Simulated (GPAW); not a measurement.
## CdS (Hawleyite): convergence and level of theory in optics

How far do the settings move the optical read-outs of CdS (Hawleyite)?

Method: DFT, revPBE, plane-wave PAW (GPAW data sets), scalar-relativistic, RPA, optical limit, in GPAW 26.7.0.

This is a report of a sequence of runs, with most program output left out.

**1. The structure**

It takes space group F-43m (No. 216, cubic). The conventional cell has a = 5.833 Å, b = 5.833 Å, c = 5.833 Å, α = 90.00°, β = 90.00°, γ = 90.00°. Nearest to Cd lie 4 S at 2.53 Å. S has 4 Cd at 2.53 Å nearest. Farther neighbours and most contacts between anions are not listed.

**2. Ground state**

The self-consistent density comes first; it also tells whether there is a gap, which decides the occupations and the need for a Drude term.

This step: DFT, revPBE, plane-wave PAW (GPAW data sets), scalar-relativistic, ground state (GPAW 26.7.0).

File gs.py:

```python
from ase import Atoms
from ase.dft.bandgap import bandgap
from gpaw import GPAW, PW, FermiDirac

atoms = Atoms(['Cd', 'S'],
              cell=[[0.000000000000, 2.916500000000, 2.916500000000],
                    [2.916500000000, 0.000000000000, 2.916500000000],
                    [2.916500000000, 2.916500000000, 0.000000000000]],
              scaled_positions=[[0.000000000000, 0.000000000000, 0.000000000000],
                                [0.750000000000, 0.750000000000, 0.750000000000]],
              pbc=[True, True, True])
atoms.calc = GPAW(mode=PW(500), xc='revPBE', kpts={'size': (7, 7, 7), 'gamma': True},
                  occupations=FermiDirac(0.05), maxiter=150, txt='gs.txt')
print('energy (eV)', atoms.get_potential_energy())
print('Fermi level (eV)', atoms.calc.get_fermi_level())
print('valence electrons', atoms.calc.get_number_of_electrons())
print('gap (eV)', bandgap(atoms.calc, output=None)[0])
print('direct gap (eV)', bandgap(atoms.calc, direct=True, output=None)[0])
atoms.calc.write('gs.gpw')
```

Command:

```sh
> OMP_NUM_THREADS=1 python gs.py
```

Run time: 6.9 s. Hardware: 1 thread of Intel Xeon Platinum 8488C (Sapphire Rapids), shared host; peak memory 0.15 GiB.

Numbers from this step:

| Item | Value |
| --- | --- |
| energy | -5.724 eV |
| Fermi energy | 4.353 eV |
| gap on the k-mesh | 1.264 eV |
| direct gap on the mesh | 1.264 eV |
| electrons | 18 |

There is a gap, 1.26 eV on this mesh (points off the mesh can give less), so no carriers' term is needed.

**3. Bands for the response**

The response needs many more empty bands than the density does.

This step: DFT, revPBE, plane-wave PAW (GPAW data sets), scalar-relativistic, bands at fixed density (GPAW 26.7.0).

File nscf.py:

```python
from ase.dft.bandgap import bandgap
from gpaw import GPAW, FermiDirac

calc = GPAW('gs.gpw').fixed_density(kpts={'size': (10, 10, 10), 'gamma': True}, nbands=41, convergence={'bands': 35},
                                    occupations=FermiDirac(0.001), txt='nscf.txt')
print('gap (eV)', bandgap(calc, output=None)[0])
print('direct gap (eV)', bandgap(calc, direct=True, output=None)[0])
print('top band over the Fermi level (eV)', min(calc.get_eigenvalues(kpt=k)[34] for k in range(len(calc.get_ibz_k_points()))) - calc.get_fermi_level())
calc.write('full.gpw', mode='all')
```

Command:

```sh
> OMP_NUM_THREADS=1 python nscf.py
```

Wall time 54 s (1 thread); peak memory 0.2 GiB.

**4. Dielectric function, RPA**

Transitions between filled and empty bands, summed over the zone, give the optical response, so mesh, band count and broadening shape it.

The induced potential is part of this response.

This step: DFT, revPBE, plane-wave PAW (GPAW data sets), scalar-relativistic, RPA, optical limit (GPAW 26.7.0).

File df.py:

```python
from gpaw.response.df import DielectricFunction

df = DielectricFunction('full.gpw', frequencies={'type': 'nonlinear', 'domega0': 0.03, 'omega2': 8},
                        ecut=50,
                        eta=0.2,
                        nbands=35,
                        txt='df.txt')
for direction in ['x']:
    df.get_dielectric_function(xc='RPA', direction=direction, filename=f'df_{direction}.csv')
```

Command:

```sh
> OMP_NUM_THREADS=1 python df.py
```

The job ended after 7.8 s (1 thread; peak memory 0.28 GiB).

This step gave:

| Quantity | Value |
| --- | --- |
| electronic dielectric constant ε∞, mean over x, y and z (by symmetry where fewer were run) | 5.622 |

The Im ε, E ∥ x has structure finer than the step of the table below, so its rows give means over 0.5 eV, whole bins alone (the curve runs from 0 to 19.9 eV). Peaks (eV: height): 4.38: 4.74, 6.02: 6.17, 7.73: 5.16.

Sum at mesh points, not converged in k; values under the direct gap are tails of Lorentzian lines. Im ε, E ∥ x against photon energy; means over each step:

photon energy (eV), Im ε, E ∥ x and a bar:
```
      0.5       0.10 
      1.0       0.47 ##
      1.5       0.83 ####
      2.0       1.59 ########
      2.5       1.65 ########
      3.0       2.35 ###########
      3.5       2.90 ##############
      4.0       4.20 #####################
      4.5       4.42 ######################
      5.0       4.04 ####################
      5.5       4.79 ########################
      6.0       6.02 ##############################
      6.5       5.13 ##########################
      7.0       4.24 #####################
      7.5       4.85 ########################
      8.0       4.75 ########################
      8.5       4.11 ####################
      9.0       2.95 ##############
      9.5       2.26 ###########
     10.0       1.74 ########
     10.5       1.57 #######
     11.0       1.49 #######
     11.5       1.45 #######
     12.0       1.36 ######
     12.5       1.22 ######
     13.0       1.08 #####
     13.5       0.92 ####
     14.0       0.95 ####
     14.5       0.98 ####
     15.0       0.79 ####
     15.5       0.65 ###
     16.0       0.56 ##
     16.5       0.53 ##
     17.0       0.57 ##
     17.5       0.58 ##
     18.0       0.52 ##
     18.5       0.49 ##
     19.0       0.47 ##
     19.5       0.48 ##
```

**5. ALDA kernel**

The adiabatic LDA kernel adds short-range exchange and correlation to the response; in crystals it binds no excitons.

This step: DFT, revPBE, plane-wave PAW (GPAW data sets), scalar-relativistic, linear-response TDDFT with the ALDA kernel, optical limit (GPAW 26.7.0).

Changes to df.py since step 4:

```diff
@@ -8,2 +8,2 @@
 for direction in ['x']:
-    df.get_dielectric_function(xc='RPA', direction=direction, filename=f'df_{direction}.csv')
+    df.get_dielectric_function(xc='ALDA', direction=direction, filename=f'df_{direction}.csv')
```

Command:

```sh
> OMP_NUM_THREADS=1 python df.py
```

Run time: 9.5 s. Hardware: 1 thread; peak memory 0.57 GiB.

This step gave:

```
electronic dielectric constant ε∞, mean over x, y and z (by symmetry where fewer were run) : 5.884
main peak of Im epsilon, first axis                                                        : 5.981 eV
```

The Im ε has structure finer than the step of the table below, so its rows give means over 0.5 eV, whole bins alone (the curve runs from 0 to 19.9 eV). Peaks (eV: height): base run 4.38: 4.74, 6.02: 6.17, 7.73: 5.16; ALDA kernel 4.33: 5.17, 5.97: 6.44, 7.73: 5.41.

The runs together. Table of Im ε by photon energy; means over each step:

```csv
photon energy (eV),base run,ALDA kernel
0.5,0.0975,0.103
1.0,0.466,0.487
1.5,0.825,0.868
2.0,1.59,1.69
2.5,1.65,1.79
3.0,2.35,2.59
3.5,2.90,3.20
4.0,4.20,4.64
4.5,4.42,4.76
5.0,4.04,4.38
5.5,4.79,5.19
6.0,6.02,6.31
6.5,5.13,5.29
7.0,4.24,4.47
7.5,4.85,5.14
8.0,4.75,4.93
8.5,4.11,4.11
9.0,2.95,2.92
9.5,2.26,2.26
10.0,1.74,1.77
10.5,1.57,1.63
11.0,1.49,1.57
11.5,1.45,1.55
12.0,1.36,1.39
12.5,1.22,1.21
13.0,1.08,1.03
13.5,0.919,0.906
14.0,0.952,0.945
14.5,0.978,0.969
15.0,0.791,0.759
15.5,0.653,0.628
16.0,0.560,0.548
16.5,0.530,0.537
17.0,0.572,0.577
17.5,0.582,0.577
18.0,0.522,0.519
18.5,0.490,0.476
19.0,0.466,0.458
19.5,0.485,0.490
```

ε∞ goes from 5.62 to 5.88, at about the same cost with the bands' step included (this step alone took 9.5 s, against 7.8 s).

**6. Bootstrap kernel with scissors of 1.5 eV**

The bootstrap kernel takes its long-range strength from the dielectric function itself, with no typed parameter.

This step: DFT, revPBE, plane-wave PAW (GPAW data sets), scalar-relativistic, linear-response TDDFT with the bootstrap kernel, optical limit (GPAW 26.7.0).

Changes to df.py since step 5:

```diff
@@ -6,4 +6,5 @@
                         nbands=35,
+                        eshift=1.5,
                         txt='df.txt')
 for direction in ['x']:
-    df.get_dielectric_function(xc='ALDA', direction=direction, filename=f'df_{direction}.csv')
+    df.get_dielectric_function(xc='Bootstrap', direction=direction, filename=f'df_{direction}.csv')
```

Command:

```sh
> OMP_NUM_THREADS=1 python df.py
```

The job ended after 7.5 s (1 thread; peak memory 0.28 GiB).

Numbers from this step:

```
electronic dielectric constant ε∞, mean over x, y and z (by symmetry where fewer were run) : 5.261
main peak of Im epsilon, first axis                                                        : 7.297 eV
```

The Im ε has structure finer than the step of the table below, so its rows give means over 1 eV, whole bins alone (the curve runs from 0 to 19.9 eV). Peaks (eV: height): base run 4.4: 4.74, 6.0: 6.17, 7.7: 5.16; bootstrap kernel with scissors of 1.5 eV 5.4: 6.85, 7.3: 7.04.

The runs together. The Im ε by photon energy; means over each step:

```
photon energy (eV)  base run  bootstrap kernel with scissors of 1.5 eV
                 1     0.475                                    0.0663
                 2      1.39                                     0.274
                 3      2.31                                      1.65
                 4      4.01                                      2.90
                 5      4.21                                      5.06
                 6      5.65                                      5.64
                 7      4.47                                      6.26
                 8      4.72                                      5.04
                 9      3.04                                      4.56
                10      1.80                                      3.34
                11      1.48                                      1.89
                12      1.36                                      1.41
                13      1.08                                      1.33
                14     0.953                                      1.11
                15     0.803                                     0.879
                16     0.568                                     0.873
                17     0.570                                     0.615
                18     0.530                                     0.518
                19     0.469                                     0.548
```

ε∞ goes from 5.62 to 5.26, at about the same cost with the bands' step included (this step alone took 7.5 s, against 7.8 s). Kernel and scissors change together here, so their effects are mixed.

**7. Fewer bands**

The geometry of step 4 again, with the band count changed.

How many empty bands does the window need?

This step: DFT, revPBE, plane-wave PAW (GPAW data sets), scalar-relativistic, RPA, optical limit (GPAW 26.7.0).

File df.py:

```python
from gpaw.response.df import DielectricFunction

df = DielectricFunction('full.gpw', frequencies={'type': 'nonlinear', 'domega0': 0.03, 'omega2': 8},
                        ecut=50,
                        eta=0.2,
                        nbands=17,
                        txt='df.txt')
for direction in ['x']:
    df.get_dielectric_function(xc='RPA', direction=direction, filename=f'df_{direction}.csv')
```

Command:

```sh
> OMP_NUM_THREADS=1 python df.py
```

Run time: 4.9 s. Hardware: 1 thread; peak memory 0.27 GiB.

Read-outs, printed or worked out from the files:

- electronic dielectric constant ε∞, mean over x, y and z (by symmetry where fewer were run): 5.539
- main peak of Im epsilon, first axis: 6.011 eV

The runs together. Table of Im ε by photon energy; read off at these points:

| photon energy (eV) | base run | fewer bands |
| --- | --- | --- |
| 0.0 | 0 | 0 |
| 1.0 | 0.400 | 0.400 |
| 2.0 | 1.82 | 1.83 |
| 3.0 | 2.37 | 2.36 |
| 4.0 | 4.45 | 4.44 |
| 4.4 | 4.70 | 4.68 |
| 5.0 | 3.99 | 3.95 |
| 6.0 | 6.16 | 5.99 |
| 7.0 | 4.06 | 3.82 |
| 7.7 | 5.14 | 4.86 |
| 8.0 | 4.67 | 4.49 |
| 9.0 | 2.87 | 2.96 |
| 10.0 | 1.71 | 1.77 |
| 11.0 | 1.52 | 1.57 |
| 12.0 | 1.35 | - |
| 13.0 | 1.08 | - |
| 14.0 | 0.945 | - |
| 15.0 | 0.780 | - |
| 16.0 | 0.559 | - |
| 17.0 | 0.562 | - |
| 18.0 | 0.513 | - |
| 19.0 | 0.465 | - |

ε∞ goes from 5.62 to 5.54, at about the same cost with the bands' step included (this step alone took 4.9 s, against 7.8 s).

**8. The ladder**

Times include the step that made the bands; memory is that of the last step alone.

Times are for 1 thread of Intel Xeon Platinum 8488C (Sapphire Rapids), shared host. The series side by side:

```csv
no.,run,"electronic dielectric constant ε∞, mean over x, y and z (by symmetry where fewer were run)",time,memory (GiB)
1,"dielectric function, RPA",5.622,62 s,0.28
2,ALDA kernel,5.884,63 s,0.57
3,bootstrap kernel with scissors of 1.5 eV,5.261,61 s,0.28
4,fewer bands,5.539,59 s,0.27
```

**9. What came out**

| Item | Value |
| --- | --- |
| electronic dielectric constant ε∞, mean over x, y and z (by symmetry where fewer were run) (RPA) | 5.62 |

**Reading.** ε∞ moves most in “bootstrap kernel with scissors of 1.5 eV” (-6 %), “ALDA kernel” (+5 %) and “fewer bands” (-1 %). On the mesh the gap is 1.26 eV and the least direct gap 1.26 eV. Across the runs of step 8 the electronic dielectric constant ε∞, mean over x, y and z (by symmetry where fewer were run) runs from 5.26 (bootstrap kernel with scissors of 1.5 eV) to 5.88 (ALDA kernel). In the base spectrum excitons and phonon-assisted transitions are missing; revPBE gaps are as a rule too small, which pulls the onset down and ε∞ up. Long-range and bootstrap kernels model the attraction of electron and hole only roughly. In this version of GPAW the matrix elements of the optical limit are incomplete, which can lower ε − 1 by up to a tenth where first-row anions or d states rule, and shift it by more in d metals. In the base run the sum runs over mesh points 0.19 Å⁻¹ apart with no interpolation, so peaks are partly noise of the mesh; over so small a direct gap single mesh points weigh heavily, so ε∞, n and their changes from run to run can be far off. Besides steps told in other documents, this task had 1 run with a known fault of program or setting; those not told in a step above aren't shown.

[Machine, clock and banner lines and Python warnings are left out of the logs.]

[Logs are printed without paths, hosts, clocks, repeated set-up lines and the standing remarks that a program may print on its own settings, such as how far it seeks lower states.]

[Hosts, paths, dates, database ids (printed as entryN), source tags and the programs' standing remarks are cut or masked in the printed files.]
